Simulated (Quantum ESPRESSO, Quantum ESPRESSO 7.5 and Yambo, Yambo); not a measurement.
# Excitons of BiOBr (P4/nmm): kernels and approximations

Aim: the absorption spectrum of BiOBr (P4/nmm) with electron-hole interaction, and what each part of the kernel does.

Program: Quantum ESPRESSO 7.5 and Yambo 5.3.0. Level of theory: PBEsol and many-body steps on it, plane waves. Results are calculated unless marked as measured.

Most raw output is cut from this account.

The database entry behind the starting cell differs from later determinations by our own check (0.1 to 0.3 % short, probably kX units), so it need not match the best structure at ambient conditions.

**1. Starting point**

Symmetry: P4/nmm, No. 129, tetragonal system. Conventional cell: a = 3.916 Å, b = 3.916 Å, c = 8.077 Å, α = 90.00°, β = 90.00°, γ = 90.00°. Bi has 4 O at 2.32 Å and 4 Br at 3.18 Å nearest. Nearest to Br lie 4 Bi at 3.18 Å. O has 4 Bi at 2.32 Å nearest. Farther neighbours and most contacts between anions are not listed.

Coordinates:

```cif
data_structure
_symmetry_space_group_name_H-M 'P4/nmm:1'
_symmetry_Int_Tables_number 129
_cell_length_a 3.9160
_cell_length_b 3.9160
_cell_length_c 8.0770
_cell_angle_alpha 90.000
_cell_angle_beta 90.000
_cell_angle_gamma 90.000
_cell_volume 123.86
loop_
_atom_site_label
_atom_site_type_symbol
_atom_site_symmetry_multiplicity
_atom_site_Wyckoff_symbol
_atom_site_fract_x
_atom_site_fract_y
_atom_site_fract_z
_atom_site_occupancy
Bi1 Bi 2 c 0.00000 0.50000 0.15400 1
Br1 Br 2 c 0.00000 0.50000 0.65300 1
O1 O 2 a 0.00000 0.00000 0.00000 1
```

The cell and positions come from the Crystallography Open Database and are kept as given unless a step says otherwise.

**2. Empty states on the mesh, 4×4×2 mesh, 260 bands**

This step: Quantum ESPRESSO 7.5; DFT, PBEsol with spin-orbit coupling, plane waves, norm-conserving pseudopotentials.

The sums over transitions need many empty states on a uniform mesh; this step solves for them.

Input file pw.in:

```
&control
  calculation = 'nscf'
  prefix = 'x'
  outdir = 'o'
  pseudo_dir = 'pseudo'
/
&system
  ibrav = 0
  nat = 6
  ntyp = 3
  ecutwfc = 76.0
  nbnd = 260
  force_symmorphic = .true.
  noncolin = .true.
  lspinorb = .true.
/
&electrons
  conv_thr = 1e-9
  electron_maxstep = 80
  diago_full_acc = .true.
  diago_thr_init = 5e-6
/
ATOMIC_SPECIES
  Bi 208.98 Bi.upf
  Br 79.904 Br.upf
  O 15.999 O.upf
CELL_PARAMETERS angstrom
  3.9160000000 0.0000000000 0.0000000000
  0.0000000000 3.9160000000 0.0000000000
  0.0000000000 0.0000000000 8.0770000000
ATOMIC_POSITIONS crystal
  Bi 0.0000000000 0.5000000000 0.1540000000
  Bi 0.5000000000 0.0000000000 0.8460000000
  Br 0.0000000000 0.5000000000 0.6530000000
  Br 0.5000000000 0.0000000000 0.3470000000
  O 0.0000000000 0.0000000000 0.0000000000
  O 0.5000000000 0.5000000000 0.0000000000
K_POINTS automatic
  4 4 2 0 0 0
```

On the command line:

```bash
> OMP_NUM_THREADS=1 mpirun -n 16 pw.x -nk 4 -in pw.in > pw.out
```

Run time: 83 s. Hardware: 16 MPI ranks of Arm Neoverse V2, shared host; peak memory 2.7 GiB.

This step gave:

* gap: 1.907 eV
* k of the valence top: 0, -0.5, -0.5
* k of the conduction bottom: 0, 0, -0.5
* least direct gap: 1.909 eV
* k points computed: 12
* lowest point of the top converged band, above the valence top: 38.12 eV

On this mesh the gap is 1.907 eV.

The density comes from a self-consistent run that is not shown, made with spin-orbit coupling and fully relativistic files.

**3. Conversion and set-up**

This step: Yambo 5.3.0; conversion and set-up on PBEsol with spin-orbit coupling, plane waves, norm-conserving pseudopotentials.

The states are converted to the many-body program's format and the q mesh is built.

On the command line:

```bash
> (cd o/x.save; p2y > p2y.log; mv SAVE ../..); yambo > setup.log
```

**4. Screening and self-energy, 4×4×2 mesh, 260 bands, screening to 88.4 eV**

G0W0 replaces the xc potential by the self-energy, built once from these orbitals. Only a window of levels is corrected, while the sums run over the empty bands that the input names.

This step: G0W0 on PBEsol with spin-orbit coupling, plane waves, norm-conserving pseudopotentials.

Input file gw1.in:

```
HF_and_locXC
gw0
dyson
ppa
em1d
rim_cut
RandQpts= 1000000
RandGvec= 1 RL
EXXRLvcs= 76 Ry
VXCRLvcs= 304 Ry
Chimod= "HARTREE"
% BndsRnXp
 1 | 260 |
%
NGsBlkXp= 6.5 Ry
% LongDrXp
 1 | 1 | 1 |
%
% GbndRnge
 1 | 260 |
%
DysSolver= "n"
ExtendOut
PPAPntXp= 27.21138 eV
% QPkrange
 6 | 6 | 89 | 96 |
 2 | 2 | 89 | 96 |
 1 | 1 | 89 | 96 |
%
```

On the command line:

```bash
> OMP_NUM_THREADS=4 mpirun -n 4 yambo -F gw1.in -J gw1 -C gw1 > gw1.log
```

This step gave:

```yaml
g0w0_gap_on_the_points_computed: 3.296 eV
starting_gap_on_the_mesh: 1.907 eV
k_of_the_valence_top: 0, -0.5, -0.5
k_of_the_conduction_bottom: 0, 0, -0.5
least_direct_g0w0_gap_on_the_computed_points: 3.740 eV
```

The gap on the mesh goes from 1.91 eV to 3.30 eV, a correction of +1.39 eV.

The gap opens by 1.389 eV; the next steps shift the empty bands rigidly by 1.831 eV, the correction at the start's least direct gap.

**5. Excitons**

Optical absorption needs the electron-hole interaction, solved here in a basis of vertical transitions on the mesh.

This step: Bethe-Salpeter equation on PBEsol with a scissors shift with spin-orbit coupling, plane waves, norm-conserving pseudopotentials.

Input file bse3.in:

```
optics
bss
bse
em1s
dipoles
rim_cut
RandQpts= 1000000
RandGvec= 1 RL
Chimod= "HARTREE"
BSKmod= "SEX"
BSEmod= "resonant"
BSSmod= "d"
BSENGexx= 30 Ry
BSENGBlk= 6 Ry
% BSEQptR
 1 | 1 |
%
% BSEBands
 81 | 104 |
%
% BEnRange
 0 | 9 | eV
%
% BDmRange
 0.1 | 0.1 | eV
%
BEnSteps= 181
% BLongDir
 1 | 0 | 0 |
%
% BndsRnXs
 1 | 170 |
%
NGsBlkXs= 6 Ry
% LongDrXs
 1 | 1 | 1 |
%
% KfnQP_E
 1.831 | 1.0 | 1.0 |
%
WRbsWF
```

On the command line:

```bash
> OMP_NUM_THREADS=4 mpirun -n 4 yambo -F bse3.in -J bse3 -C bse3 > bse3.log
```

Numbers from this step:

- transitions in the window: 4608
- direct gap of the transition levels: 3.740 eV
- lowest state: 3.435 eV
- first strong exciton (over a fiftieth of the strongest listed): 3.513 eV
- binding of the lowest state below the direct gap: 0.3046 eV
- Coulomb term of one mesh cell: 0.3434 eV

The binding is 0.89 times the screened Coulomb term of one mesh cell (0.34 eV), so it is not shown settled.

The lowest state lies at 3.435 eV, 0.305 eV under the direct gap.

Lines within 3 meV are set at the lowest of them, and the highest group, which the list may cut short, is left out. Exciton lines, with heights relative to the strongest:

```csv
position (eV),lines merged,"strength, relative"
3.435,3,0.4
3.448,1,0.0
3.511,3,66
3.522,1,0.0
3.674,4,0.7
3.752,4,100
4.074,1,0.0
4.077,2,39
4.098,1,0.0
4.125,2,0.0
```

The ε₂ has structure finer than the step of the table below, so its rows give means over 0.25 eV, whole bins alone (the curve runs from 0 to 9 eV). Peaks (eV: height): BSE 4.250: 17.6, 4.750: 13.9, 5.300: 14.6, 6.150: 12.7, 6.850: 9.23; no electron-hole interaction 5.300: 12.9, 5.750: 14.5, 6.450: 9.69, 7.400: 8.94, 8.100: 9.36.

Field along x; broadening 0.1 eV; transition window only. Limits: finite bands, cutoff and mesh; coarse k mesh; exciton not shown settled in the k mesh. ε₂ against photon energy; means over each step:

```csv
photon energy (eV),BSE,no electron-hole interaction
0.25,0.0518,0.0395
0.50,0.0578,0.0435
0.75,0.0649,0.0481
1.00,0.0736,0.0535
1.25,0.0843,0.0600
1.50,0.0978,0.0678
1.75,0.115,0.0774
2.00,0.138,0.0895
2.25,0.169,0.105
2.50,0.215,0.126
2.75,0.288,0.154
3.00,0.424,0.197
3.25,0.823,0.272
3.50,2.38,0.455
3.75,3.64,1.30
4.00,6.22,2.10
4.25,15.3,2.35
4.50,10.3,6.31
4.75,12.7,8.21
5.00,11.3,9.03
5.25,13.3,12.2
5.50,9.18,10.6
5.75,5.23,13.2
6.00,7.98,9.52
6.25,9.96,6.84
6.50,8.18,8.92
6.75,8.06,7.32
7.00,7.62,7.27
7.25,6.84,8.27
7.50,6.45,7.78
7.75,4.81,8.00
8.00,3.14,8.96
8.25,2.51,7.25
8.50,2.10,4.59
8.75,1.31,4.40
```

**6. Field along z**

bse4.in, as its differences from bse3.in of step 5:

```diff
@@ -11,3 +11,3 @@
 BSEmod= "resonant"
-BSSmod= "d"
+BSSmod= "h"
 BSENGexx= 30 Ry
@@ -28,3 +28,3 @@
 % BLongDir
- 1 | 0 | 0 |
+ 0 | 0 | 1 |
 %
@@ -40,2 +40,2 @@
 %
-WRbsWF
+BSHayTrs= -0.02
```

On the command line:

```bash
> OMP_NUM_THREADS=4 mpirun -n 4 yambo -F bse4.in -J bse4,bse3_W -C bse4 > bse4.log
```

Numbers from this step:

```
transitions in the window           : 4608
direct gap of the transition levels : 3.740 eV
```

The ε₂ has structure finer than the step of the table below, so its rows give means over 0.2 eV, whole bins alone (the curve runs from 0 to 9 eV). Peaks (eV: height): BSE 4.25: 4.52, 4.60: 5.55, 5.00: 5.72, 5.65: 6.93, 6.45: 7.20, 7.30: 6.94, 8.25: 4.85; no electron-hole interaction 3.80: 2.56, 4.80: 5.73, 5.95: 9.80, 6.60: 7.23, 7.70: 9.43.

Field along z; broadening 0.1 eV; transition window only. Limits: finite bands, cutoff and mesh; coarse k mesh; exciton not shown settled in the k mesh. The ε₂ by photon energy; means over each step:

```csv
photon energy (eV),BSE,no electron-hole interaction
0.2,0.0263,0.0263
0.4,0.0284,0.0283
0.6,0.0309,0.0306
0.8,0.0337,0.0332
1.0,0.0369,0.0361
1.2,0.0407,0.0395
1.4,0.0452,0.0435
1.6,0.0507,0.0482
1.8,0.0574,0.0537
2.0,0.0658,0.0604
2.2,0.0769,0.0687
2.4,0.0919,0.0792
2.6,0.114,0.0929
2.8,0.150,0.112
3.0,0.219,0.140
3.2,0.418,0.187
3.4,1.52,0.290
3.6,2.04,0.681
3.8,0.797,2.08
4.0,1.15,1.04
4.2,3.50,0.870
4.4,3.77,2.21
4.6,4.80,4.67
4.8,3.76,5.56
5.0,5.39,4.58
5.2,4.64,5.70
5.4,5.51,7.34
5.6,6.37,7.54
5.8,4.44,8.93
6.0,3.30,8.28
6.2,3.64,4.88
6.4,6.03,4.67
6.6,5.24,6.75
6.8,5.18,6.15
7.0,4.19,4.85
7.2,5.41,5.58
7.4,6.13,4.93
7.6,4.92,7.44
7.8,4.04,8.29
8.0,4.08,4.72
8.2,4.49,4.37
8.4,4.11,3.87
8.6,4.63,3.42
8.8,4.20,3.56
```

**7. Beyond Tamm-Dancoff**

Input file bse5.in:

```
optics
bss
bse
em1s
dipoles
rim_cut
RandQpts= 1000000
RandGvec= 1 RL
Chimod= "HARTREE"
BSKmod= "SEX"
BSEmod= "coupling"
BSSmod= "d"
BSENGexx= 30 Ry
BSENGBlk= 6 Ry
% BSEQptR
 1 | 1 |
%
% BSEBands
 85 | 100 |
%
% BEnRange
 0 | 7 | eV
%
% BDmRange
 0.1 | 0.1 | eV
%
BEnSteps= 141
% BLongDir
 1 | 0 | 0 |
%
% BndsRnXs
 1 | 170 |
%
NGsBlkXs= 6 Ry
% LongDrXs
 1 | 1 | 1 |
%
% KfnQP_E
 1.831 | 1.0 | 1.0 |
%
WRbsWF
```

On the command line:

```bash
> OMP_NUM_THREADS=4 mpirun -n 4 yambo -F bse5.in -J bse5,bse3_W -C bse5 > bse5.log
```

This step gave:

```
transitions in the window                                      : 2048
direct gap of the transition levels                            : 3.740 eV
lowest state                                                   : 3.438 eV
first strong exciton (over a fiftieth of the strongest listed) : 3.515 eV
binding of the lowest state below the direct gap               : 0.3021 eV
Coulomb term of one mesh cell                                  : 0.3434 eV
```

The binding is 0.88 times the screened Coulomb term of one mesh cell (0.34 eV), so it is not shown settled.

The lowest state lies at 3.438 eV, 0.302 eV under the direct gap.

**8. Finite momentum (q 2)**

bse6.in, as its differences from bse5.in of step 7:

```diff
@@ -10,3 +10,3 @@
 BSKmod= "SEX"
-BSEmod= "coupling"
+BSEmod= "resonant"
 BSSmod= "d"
@@ -15,6 +15,6 @@
 % BSEQptR
- 1 | 1 |
+ 2 | 2 |
 %
 % BSEBands
- 85 | 100 |
+ 77 | 96 |
 %
```

On the command line:

```bash
> OMP_NUM_THREADS=4 mpirun -n 4 yambo -F bse6.in -J bse6,bse3_W -C bse6 > bse6.log
```

This step gave:

* transitions in the window: 2048
* lowest state: 3.601 eV
* first strong exciton (over a fiftieth of the strongest listed): 3.621 eV

The lowest state lies at 3.601 eV.

**9. Finite momentum (q 3)**

bse7.in, as its differences from bse6.in of step 8:

```diff
@@ -15,3 +15,3 @@
 % BSEQptR
- 2 | 2 |
+ 3 | 3 |
 %
```

On the command line:

```bash
> OMP_NUM_THREADS=4 mpirun -n 4 yambo -F bse7.in -J bse7,bse3_W -C bse7 > bse7.log
```

Numbers from this step:

```
transitions in the window                                      : 2048
lowest state                                                   : 3.509 eV
first strong exciton (over a fiftieth of the strongest listed) : 3.513 eV
```

The lowest state lies at 3.509 eV.

**10. RPA with local fields (no direct term)**

Input file bse8.in:

```
optics
bss
bse
em1s
dipoles
rim_cut
RandQpts= 1000000
RandGvec= 1 RL
Chimod= "HARTREE"
BSKmod= "HARTREE"
BSEmod= "resonant"
BSSmod= "h"
BSENGexx= 30 Ry
BSENGBlk= 6 Ry
% BSEQptR
 1 | 1 |
%
% BSEBands
 81 | 104 |
%
% BEnRange
 0 | 9 | eV
%
% BDmRange
 0.1 | 0.1 | eV
%
BEnSteps= 181
% BLongDir
 1 | 0 | 0 |
%
% BndsRnXs
 1 | 170 |
%
NGsBlkXs= 6 Ry
% LongDrXs
 1 | 1 | 1 |
%
% KfnQP_E
 1.831 | 1.0 | 1.0 |
%
BSHayTrs= -0.02
```

On the command line:

```bash
> OMP_NUM_THREADS=4 mpirun -n 4 yambo -F bse8.in -J bse8,bse3_W -C bse8 > bse8.log
```

Numbers from this step:

| Property | Result |
| --- | --- |
| transitions in the window | 4608 |
| direct gap of the transition levels | 3.740 eV |

**11. Kernel block larger than the screening**

Input file bse9.in:

```
optics
bss
bse
em1s
dipoles
rim_cut
RandQpts= 1000000
RandGvec= 1 RL
Chimod= "HARTREE"
BSKmod= "SEX"
BSEmod= "resonant"
BSSmod= "d"
BSENGexx= 30 Ry
BSENGBlk= 30 Ry
% BSEQptR
 1 | 1 |
%
% BSEBands
 85 | 96 |
%
% BEnRange
 0 | 7 | eV
%
% BDmRange
 0.1 | 0.1 | eV
%
BEnSteps= 141
% BLongDir
 1 | 0 | 0 |
%
% BndsRnXs
 1 | 170 |
%
NGsBlkXs= 6 Ry
% LongDrXs
 1 | 1 | 1 |
%
% KfnQP_E
 1.831 | 1.0 | 1.0 |
%
WRbsWF
```

On the command line:

```bash
> OMP_NUM_THREADS=4 mpirun -n 4 yambo -F bse9.in -J bse9,bse3_W -C bse9 > bse9.log
```

The run stopped with an error.

The program's words: [ERROR] STOP signal received while in[08.01.05.01] Screened interaction header I/O [ERROR] Using screening with less G than Weh interaction

The fault put into this input: kernel block larger than the screening.

**12. Empty states on the mesh, 6×6×4 mesh, 134 bands**

This step: Quantum ESPRESSO 7.5; DFT, PBEsol with spin-orbit coupling, plane waves, norm-conserving pseudopotentials.

Changes to pw.in since step 2:

```diff
@@ -11,3 +11,3 @@
   ecutwfc = 76.0
-  nbnd = 260
+  nbnd = 134
   force_symmorphic = .true.
@@ -38,2 +38,2 @@
 K_POINTS automatic
-  4 4 2 0 0 0
+  6 6 4 0 0 0
```

On the command line:

```bash
> OMP_NUM_THREADS=1 mpirun -n 16 pw.x -nk 4 -in pw.in > pw.out
```

Wall time 73 s (16 MPI ranks); peak memory 1.8 GiB; 16 min of CPU time.

Numbers from this step:

- gap: 1.835 eV
- k of the valence top: 0, 0.3333, -0.5
- k of the conduction bottom: 0, 0, -0.5
- least direct gap: 1.909 eV
- k points computed: 30
- lowest point of the top converged band, above the valence top: 14.59 eV

On this mesh the gap is 1.835 eV.

**13. Conversion and set-up**

This step: Yambo 5.3.0; conversion and set-up on PBEsol with spin-orbit coupling, plane waves, norm-conserving pseudopotentials.

On the command line:

```bash
> (cd o/x.save; p2y > p2y.log; mv SAVE ../..); yambo > setup.log
```

**14. k mesh (6×6×4)**

This step: Bethe-Salpeter equation on PBEsol with a scissors shift with spin-orbit coupling, plane waves, norm-conserving pseudopotentials.

bse11.in, as its differences from bse9.in of step 11:

```diff
@@ -13,3 +13,3 @@
 BSENGexx= 30 Ry
-BSENGBlk= 30 Ry
+BSENGBlk= 4 Ry
 % BSEQptR
@@ -18,3 +18,3 @@
 % BSEBands
- 85 | 96 |
+ 81 | 96 |
 %
@@ -31,5 +31,5 @@
 % BndsRnXs
- 1 | 170 |
+ 1 | 134 |
 %
-NGsBlkXs= 6 Ry
+NGsBlkXs= 4 Ry
 % LongDrXs
```

On the command line:

```bash
> OMP_NUM_THREADS=4 mpirun -n 4 yambo -F bse11.in -J bse11 -C bse11 > bse11.log
```

Numbers from this step:

| Item | Value |
| --- | --- |
| transitions in the window | 6912 |
| direct gap of the transition levels | 3.740 eV |
| lowest state | 3.541 eV |
| first strong exciton (over a fiftieth of the strongest listed) | 3.619 eV |
| binding of the lowest state below the direct gap | 0.1991 eV |
| Coulomb term of one mesh cell | 0.2165 eV |

The binding is 0.92 times the screened Coulomb term of one mesh cell (0.22 eV), so it is not shown settled.

The lowest state lies at 3.541 eV, 0.199 eV under the direct gap.

The ε₂ has structure finer than the step of the table below, so its rows give means over 0.25 eV, whole bins alone (the curve runs from 0 to 7 eV). Peaks (eV: height): BSE 4.450: 18.5, 5.300: 11.5; no electron-hole interaction 4.950: 11.2, 5.300: 11.6, 5.800: 11.4.

Field along x; broadening 0.1 eV; transition window only. Limits: finite bands, cutoff and mesh; exciton not shown settled in the k mesh. The ε₂ by photon energy; means over each step:

```csv
photon energy (eV),BSE,no electron-hole interaction
0.25,0.0349,0.0268
0.50,0.0392,0.0297
0.75,0.0445,0.0331
1.00,0.0509,0.0371
1.25,0.0588,0.0419
1.50,0.0687,0.0478
1.75,0.0815,0.0550
2.00,0.0985,0.0641
2.25,0.122,0.0758
2.50,0.155,0.0912
2.75,0.205,0.112
3.00,0.289,0.143
3.25,0.461,0.191
3.50,1.07,0.284
3.75,2.39,0.584
4.00,5.42,1.15
4.25,12.5,1.74
4.50,15.4,4.60
4.75,9.48,9.37
5.00,9.12,10.6
5.25,9.91,10.4
5.50,7.93,9.54
5.75,5.11,11.1
6.00,2.53,10.5
6.25,1.72,6.74
6.50,1.12,3.79
6.75,0.574,2.49
```

The window of bands is narrower than in the first exciton run, so this row is not like for like with it.

**15. The runs together**

```csv
run,mesh,transitions,broadening (eV),direct gap (eV),lowest state (eV),binding (eV),mesh cell's term (eV),tallest peak (eV),height
excitons,4×4×2,4608,0.1,3.740,3.435,0.305,0.343,4.25,17.6
field along z,4×4×2,4608,0.1,3.740,-,-,-,6.45,7.20
beyond Tamm-Dancoff,4×4×2,2048,0.1,3.740,3.438,0.302,0.343,4.25,15.2
finite momentum (q 2),4×4×2,2048,0.1,-,3.601,-,-,-,-
finite momentum (q 3),4×4×2,2048,0.1,-,3.509,-,-,5.35,7.35
RPA with local fields (no direct term),4×4×2,4608,0.1,3.740,-,-,-,5.80,13.1
k mesh (6×6×4),6×6×4,6912,0.1,3.740,3.541,0.199,0.217,4.45,18.5
```

**16. What came out**

```json
{
  "excitons": "lowest state 3.435 eV (not settled in the k mesh)",
  "field along z": "tallest peak 6.5 eV",
  "beyond Tamm-Dancoff": "lowest state 3.438 eV (not settled in the k mesh)",
  "finite momentum (q 2)": "lowest state 3.601 eV (not settled in the k mesh)",
  "finite momentum (q 3)": "lowest state 3.509 eV (not settled in the k mesh)",
  "RPA with local fields (no direct term)": "tallest peak 5.8 eV",
  "k mesh (6×6×4)": "lowest state 3.541 eV (not settled in the k mesh)"
}
```

**Reading.** On the 4×4×2 mesh the lowest exciton lies at 3.435 eV, 0.305 eV below the direct gap; one cell of the mesh carries a screened Coulomb term of 0.34 eV by a cubic estimate, rough for this lattice, so this binding is not shown settled. That state is dark or weak; the first strong one lies at 3.513 eV. Bindings below are those of the lowest state. Field along z, against «excitons (4×4×2)»: the tallest peak goes from 4.25 eV to 6.45 eV (keys changed: BSSmod, BSHayTrs and BLongDir). Beyond Tamm-Dancoff, against «excitons (4×4×2)»: the lowest state stays within 0.01 eV (keys changed: BSEBands, BSEmod, BEnRange, BEnSteps and the band window). Finite momentum (q 2), against «excitons (4×4×2)»: the lowest state moves by +0.166 eV (keys changed: BSEBands, BSEQptR, BEnRange, BEnSteps and the band window). Finite momentum (q 3), against «excitons (4×4×2)»: the lowest state moves by +0.074 eV (keys changed: BSEBands, BSEQptR, BEnRange, BEnSteps and the band window). RPA with local fields (no direct term), against «excitons (4×4×2)»: the tallest peak goes from 4.25 eV to 5.80 eV (keys changed: BSKmod, BSSmod and BSHayTrs). k mesh (6×6×4), against «excitons (4×4×2)»: the lowest state moves by +0.105 eV (keys changed: BndsRnXs, NGsBlkXs, BSEBands, BSENGBlk, BEnRange, BEnSteps, the mesh and the band window). A rigid shift treats all transitions alike. In the G0W0 table the openings from the upper filled bands to the empty bands at the same k run from +1.70 to +1.98 eV (median +1.82), where the shift is +1.83 eV, so peaks stand off by such differences. Lines within a few meV of each other can be one level split by numerical noise, or distinct levels. Screening is static and electronic alone, and only transitions inside the band window count. The 4×4×2 mesh is coarse for this cell, which bears on the long-range parts of exchange and screening.

[Paths, hosts, dates, memory and timing lines, banners, echoed tables and standing remarks are left out of the program output.]

[Logs are printed without paths, hosts, clocks, repeated set-up lines and the standing remarks that a program may print on its own settings, such as how far it seeks lower states.]

[Runs of the session that timed out or met a known fault of the program may be left out.]

[Hosts, paths, dates, database ids (printed as entryN), source tags and the programs' standing remarks are cut or masked in the printed files.]
